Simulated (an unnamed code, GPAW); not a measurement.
# Energy-loss spectra of ZnBr2 (model structure) at finite momentum

What would EELS show for ZnBr2 (model structure) at finite q? The cell was made here by substitution or stacking, whether or not such a phase is known. The cell is first relaxed with the unnamed code.

Calculated with GPAW 26.7.0; DFT, LDA, plane-wave PAW (GPAW data sets), scalar-relativistic, RPA, finite momentum transfer.

### Step 1. The structure

The cell holds 3 atoms: 2 Br and 1 Zn. Cell: a = 3.718 Å, b = 3.718 Å, c = 29.575 Å, α = 90.0°, β = 90.0°, γ = 60.0°. All Mn replaced by Zn in a single layer of MnBr2. Vacuum lies along c. The height across the vacuum is the one that the program set for its solve, not the one typed.

### Step 2. Relaxation

The structure was built or cut out here, so it is relaxed before any spectrum is computed.

This step: DFT, LDA, plane-wave PAW, default files, scalar-relativistic, relaxation (unnamed code).

Contents of input.yaml:

```yaml
crystal:
  lattice:
    - [3.7180892369, 5.8e-09, 0.0]
    - [1.8590446134, 3.2199597356, 0.0]
    - [0.0, 0.0, 19.00877751]
  atoms:
    - { symbol: Br, position: [0.6666666667, 0.6666666667, 0.42405312] }
    - { symbol: Br, position: [0.3333333333, 0.3333333333, 0.57594688] }
    - { symbol: Zn, position: [0.0, 0.0, 0.5] }
  periodic: [true, true, false]
kpoints:
  mp_grid: { grid: [7, 7, 1] }
scf:
  occupations: { method: fermi_dirac, width: 0.05 }
hamiltonian:
  xc: lda
output:
  forces: true
  stress: true
relax:
  f_tol: 0.02
  max_steps: 50
  cell: {}
```

The run is started by

```console
> dft run input.yaml --threads 1 --pin off --max-ram 4096MiB --backend cpu --events-out ev --progress --plain --runs-dir out
```

Numbers of over 12 decimals in the logs are rounded to 6 here.

Output:

```text
[...]
F+E_penalty+E_count = -8636.26248424 eV   max|allowed force component| = 8.607e-3 eV/Å   (the final SCF, on the basis selected at the relaxed cell)
  cell:  # Å, volume = 342.5066 Å³
    - [3.656870, 5.71986326241647e-9, 0]
    - [1.828435, 3.166942, 0]
    - [0, 0, 29.574629]
  atoms:
    - { symbol: Br, position: [0.666667, 0.666667, 0.272013] }
    - { symbol: Br, position: [0.333333, 0.333333, 0.370726] }
    - { symbol: Zn, position: [0, 0, 0.321370] }
[key lines of the parts left out:]
SCF converged after 7 iterations
Free energy (F): -8636.262484 eV
Fermi energy:    -5.283755 eV
P = ½ c Tr σ = 0.0181 N/m
```

Wall time 9.4 s (1 thread of Arm Neoverse V2, shared host); peak memory 0.42 GiB.

With the open boundary the program solves in a cell lengthened to 29.6 Å along the normal; volumes below are of that cell.

Step by step:

```tsv
step	energy less that of the first step (eV)	largest force component (eV/Å)	volume (Å³)
1	0.0000	0.0657	354.07
2	-0.0105	0.0229	347.13
3	-0.0125	0.0090	342.51
4*	-0.0118	0.0086	342.51
```

Relaxation steps marked * repeat the geometry before them on a plane-wave basis chosen anew for their cell, so energy and pressure can jump there.

The run keeps the 12 symmetry operations that it works with, so distortions that break them were not tested.

```tsv
cell as run	before	after	change
a (Å)	3.718	3.657	-1.6 %
b (Å)	3.718	3.657	-1.6 %
```

The atoms that moved most (Å, along periodic axes as changes of fractional coordinates times the final cell, across vacuum about the mean position):

```tsv
atom	dx	dy	dz	length
Br2	0.000	0.000	0.016	0.016
Br1	0.000	0.000	-0.016	0.016
```

The relaxed structure:

```cif
data_structure
_symmetry_space_group_name_H-M 'P 1'
_symmetry_Int_Tables_number 1
_cell_length_a 3.6569
_cell_length_b 3.6569
_cell_length_c 29.5746
_cell_angle_alpha 90.000
_cell_angle_beta 90.000
_cell_angle_gamma 60.000
_cell_volume 342.51
loop_
_atom_site_label
_atom_site_type_symbol
_atom_site_fract_x
_atom_site_fract_y
_atom_site_fract_z
_atom_site_occupancy
Br1 Br 0.66667 0.66667 0.27201 1
Br2 Br 0.33333 0.33333 0.37073 1
Zn3 Zn 0.00000 0.00000 0.32137 1
```

The relaxation ends with a largest force component of 0.0086 eV/Å.

### Step 3. Ground state

The self-consistent density comes first; it also tells whether there is a gap, which decides the occupations and the need for a Drude term.

This step: DFT, LDA, plane-wave PAW (GPAW data sets), scalar-relativistic, ground state (GPAW 26.7.0).

The cell differs from the one that the last finished run ended in (c 29.575 → 19.009 Å).

Contents of gs.py:

```python
from ase import Atoms
from ase.dft.bandgap import bandgap
from gpaw import GPAW, PW, FermiDirac

atoms = Atoms(['Br', 'Br', 'Zn'],
              cell=[[3.656870041434, 0.000000005737, 0.000000000000],
                    [1.828435015749, 3.166942357089, 0.000000000000],
                    [0.000000000000, 0.000000000000, 19.008777510000]],
              scaled_positions=[[0.666666666667, 0.666666666667, 0.423209370700],
                                [0.333333333333, 0.333333333333, 0.576790629300],
                                [0.000000000000, 1.000000000000, 0.500000000000]],
              pbc=[True, True, False])
atoms.calc = GPAW(mode=PW(500), xc='LDA', kpts={'size': (7, 7, 1), 'gamma': True},
                  occupations=FermiDirac(0.05), maxiter=150, txt='gs.txt')
print('energy (eV)', atoms.get_potential_energy())
print('Fermi level (eV)', atoms.calc.get_fermi_level())
print('valence electrons', atoms.calc.get_number_of_electrons())
print('gap (eV)', bandgap(atoms.calc, output=None)[0])
print('direct gap (eV)', bandgap(atoms.calc, direct=True, output=None)[0])
atoms.calc.write('gs.gpw')
```

The run is started by

```console
> OMP_NUM_THREADS=1 python gs.py
```

Output:

```text
__  _  _
 | _ |_)|_||  |
 |__||  | ||/\| - 26.7.0

Versions:
  Python: 3.12.14
  ASE:    3.29.0
  Numpy:  2.5.5
  Scipy:  1.18.1
  Libxc:  7.0.0

Input parameters:
  mode=PW(ecut=500.0),
  kpts=MonkhorstPack(size=(7, 7, 1), gamma=True),
  maxiter=150,
  occupations=Occupations(name='fermi-dirac', width=0.05, fixmagmom=False),
  xc=XC(name='LDA')

Diagonalizing LCAO Hamiltonian
Converting LCAO to pw mode

       Brn

[...]
|         15 |         2.671 |     0.000 |
|         16 |         3.552 |     0.000 |

Gap: 3.504 eV
Transition (v -> c):
  (s=0, k=1, n=12, [0.14, 0.14, 0.00]) -> (s=0, k=7, n=13, [0.43, 0.43, 0.00])
Direct/indirect transitions are different
Direct gap: 3.669 eV
Transition at: (s=0, k=0, n=12, [0.00, 0.00, 0.00])
vacuum-level: 2.976  # V

--- standard output ---
energy (eV) -8.529498
Fermi level (eV) -1.869312
valence electrons 26.0
gap (eV) 3.504252
direct gap (eV) 3.668780
[key lines of the parts left out:]
Converged in 10 steps
Free energy:      -8.529498
dipole moment: (-10.284651, -5.937846, -0.000029)  # |e|*Ang
```

Numbers from this step:

- energy: -8.529 eV
- Fermi energy: -1.869 eV
- gap on the k-mesh: 3.504 eV
- direct gap on the mesh: 3.669 eV
- electrons: 26

There is a gap, 3.50 eV on this mesh (points off the mesh can give less).

### Step 4. Bands for the response

The response needs many more empty bands than the density does.

This step: DFT, LDA, plane-wave PAW (GPAW data sets), scalar-relativistic, bands at fixed density (GPAW 26.7.0).

Contents of nscf.py:

```python
from ase.dft.bandgap import bandgap
from gpaw import GPAW, FermiDirac

calc = GPAW('gs.gpw').fixed_density(kpts={'size': (24, 24, 1), 'gamma': True}, nbands=56, convergence={'bands': 50},
                                    occupations=FermiDirac(0.001), txt='nscf.txt')
print('gap (eV)', bandgap(calc, output=None)[0])
print('direct gap (eV)', bandgap(calc, direct=True, output=None)[0])
print('top band over the Fermi level (eV)', min(calc.get_eigenvalues(kpt=k)[49] for k in range(len(calc.get_ibz_k_points()))) - calc.get_fermi_level())
calc.write('full.gpw', mode='all')
```

The run is started by

```console
> OMP_NUM_THREADS=1 python nscf.py
```

Output:

```text
Diagonalizing LCAO Hamiltonian
Converting LCAO to pw mode
convergence criteria:
- Maximum integral of absolute [eigenst]ate change: 4e-08 eV^2 / valence electron
maximum number of iterations: 150

SCF iterations
|iter     |      energy | eigst |  dens |
|iter:   1||             | +3.71 |       |
|iter:   2||             | +2.45 |       |
|iter:   3||             | +1.92 |       |
[...]
|iter:  16||             | -6.65 |       |
|iter:  17||             | -7.05 |       |
|iter:  18||             | -7.53c|       |
SCF steps: 18
  __  _  _
 | _ |_)|_||  |
 |__||  | ||/\| - 26.7.0

Versions:
  Python: 3.12.14
  ASE:    3.29.0
  Numpy:  2.5.5
  Scipy:  1.18.1
  Libxc:  7.0.0

Input parameters:
  mode=PW(ecut=500.0),
  convergence={'bands': 50},
  gpts=array([ 20,  20, 100]),
  kpts=MonkhorstPack(size=(24, 24, 1), gamma=True),
  maxiter=150,
  nbands=56,
  occupations=Occupations(name='fermi-dirac', width=0.001, fixmagmom=False),
  parallel={},
  xc=XC(name='LDA')

--- standard output ---
gap (eV) 3.388125
direct gap (eV) 3.640691
top band over the Fermi level (eV) 17.863542
```

Read-outs, printed or worked out from the files:

```
gap on the k-mesh      : 3.388 eV
direct gap on the mesh : 3.641 eV
```

### Step 5. Loss at finite momentum

The inverse dielectric function at finite momentum is what electrons and inelastic X-rays measure.

This step: DFT, LDA, plane-wave PAW (GPAW data sets), scalar-relativistic, RPA, finite momentum transfer (GPAW 26.7.0).

Contents of eels.py:

```python
import numpy as np
from gpaw.response.df import DielectricFunction

df = DielectricFunction('full.gpw', frequencies={'type': 'nonlinear', 'domega0': 0.03, 'omega2': 8},
                        ecut=30,
                        eta=0.05,
                        nbands=50,
                        truncation='2D',
                        txt='df.txt')
for i, q_c in enumerate([[0.0833333333, 0.0833333333, 0.0000000000], [0.1666666667, 0.1666666667, 0.0000000000], [0.3333333333, 0.3333333333, 0.0000000000], [0.5000000000, 0.5000000000, 0.0000000000], [0.7500000000, 0.7500000000, 0.0000000000], [1.0000000000, 1.0000000000, 0.0000000000]]):
    df.get_eels_spectrum(xc='RPA', q_c=np.array(q_c), filename=f'eels_{i}.csv')
```

The run is started by

```console
> OMP_NUM_THREADS=1 python eels.py
```

Output:

```text
Using integrator: PointIntegrator
NonLinearFrequencyDescriptor(from 0.000 to 37.002 eV, 424 points)
Nonperiodic BCs:  [False False  True]
Using integrator: PointIntegrator
NonLinearFrequencyDescriptor(from 0.000 to 37.002 eV, 424 points)
Nonperiodic BCs:  [False False  True]

Calculating chi0 body with:
    Ground state adapter containing:
    Number of spins: 1
    Number of kpoints: 576
    Number of irreducible kpoints: 61
    Number of completely occupied states: 13
    Number of partially occupied states: 13

    Linear response parametrization:
    q_c: [0.0833333333, 0.0833333333, 0.0]
    Number of frequency points: 424
    Planewave cutoff: 30.0
    Number of bands: 50
    Number of planewaves: 89
    Broadening (eta): 0.05

Integrating chi0 body.

Symmetries of q_c:
    Direct symmetries (Uq -> q): 2
    Indirect symmetries (TUq -> q): 0
In total 2 allowed symmetries.

300 groups of equivalent kpoints. 47.916667% reduction.

Integral kind: spectral function
```

Numbers from this step:

```
centre of weight of the strongest loss peak in the window : 13.08 eV
```

The loss function −Im 1/ε(q,E) has structure finer than the step of the table below, so its rows give means over 1 eV, whole bins alone (the curve runs from 0 to 17.8 eV). Peaks (eV: height): q = 0.17 Å⁻¹ 7.2: 0.479, 13.3: 0.926, 14.7: 0.903; q = 0.33 Å⁻¹ 15.2: 0.718; q = 0.66 Å⁻¹ 9.8: 0.218, 16.5: 0.392; q = 0.99 Å⁻¹ 5.6: 0.0699, 11.1: 0.136, 15.6: 0.229; q = 1.49 Å⁻¹ 13.1: 0.128, 14.7: 0.147.

The momentum lies along (0.87, 0.50, 0.00); shown as far as the bands summed reach, 18 eV; for a sheet the height is as the program scales it. Table of loss function −Im 1/ε(q,E) by energy loss; means over each step:

```tsv
energy loss (eV)	q = 0.17 Å⁻¹	q = 0.33 Å⁻¹	q = 0.66 Å⁻¹	q = 0.99 Å⁻¹	q = 1.49 Å⁻¹
1	5.0e-4	2.8e-4	1.6e-4	1.1e-4	7.3e-5
2	0.00115	6.3e-4	3.6e-4	2.6e-4	1.6e-4
3	0.00240	0.00121	7.0e-4	6.1e-4	3.1e-4
4	0.0319	0.0100	0.00613	0.00590	0.00327
5	0.0934	0.0578	0.0393	0.0262	0.0121
6	0.176	0.0780	0.0442	0.0326	0.0214
7	0.379	0.164	0.0634	0.0332	0.0222
8	0.418	0.205	0.0948	0.0715	0.0389
9	0.486	0.251	0.124	0.0821	0.0608
10	0.610	0.343	0.190	0.102	0.0758
11	0.748	0.384	0.171	0.121	0.0808
12	0.750	0.393	0.183	0.129	0.107
13	0.824	0.469	0.241	0.164	0.124
14	0.781	0.528	0.259	0.178	0.117
15	0.806	0.667	0.325	0.202	0.138
16	0.591	0.646	0.377	0.214	0.128
17	0.452	0.522	0.368	0.209	0.124
```

### Step 6. What came out

```yaml
centre_of_weight_of_the_strongest_loss_peak_in_the_window: 13.1 eV
```

What this shows: At q = 0.17 Å⁻¹ the loss function has distinct maxima near 8.5 eV, 11.4 eV, 13.3 eV and 14.7 eV. Heights and fine structure depend on the k-mesh and the broadening typed. The window ends at 18 eV, and stronger loss can lie above it. Excitons are missing, and the LDA gap sets the onset of loss too low as a rule.

[Machine, clock and banner lines and Python warnings are left out of the logs.]

[Logs are printed without paths, hosts, clocks, repeated set-up lines and the standing remarks that a program may print on its own settings, such as how far it seeks lower states.]

[Hosts, paths, dates, database ids (printed as entryN), source tags and the programs' standing remarks are cut or masked in the printed files.]
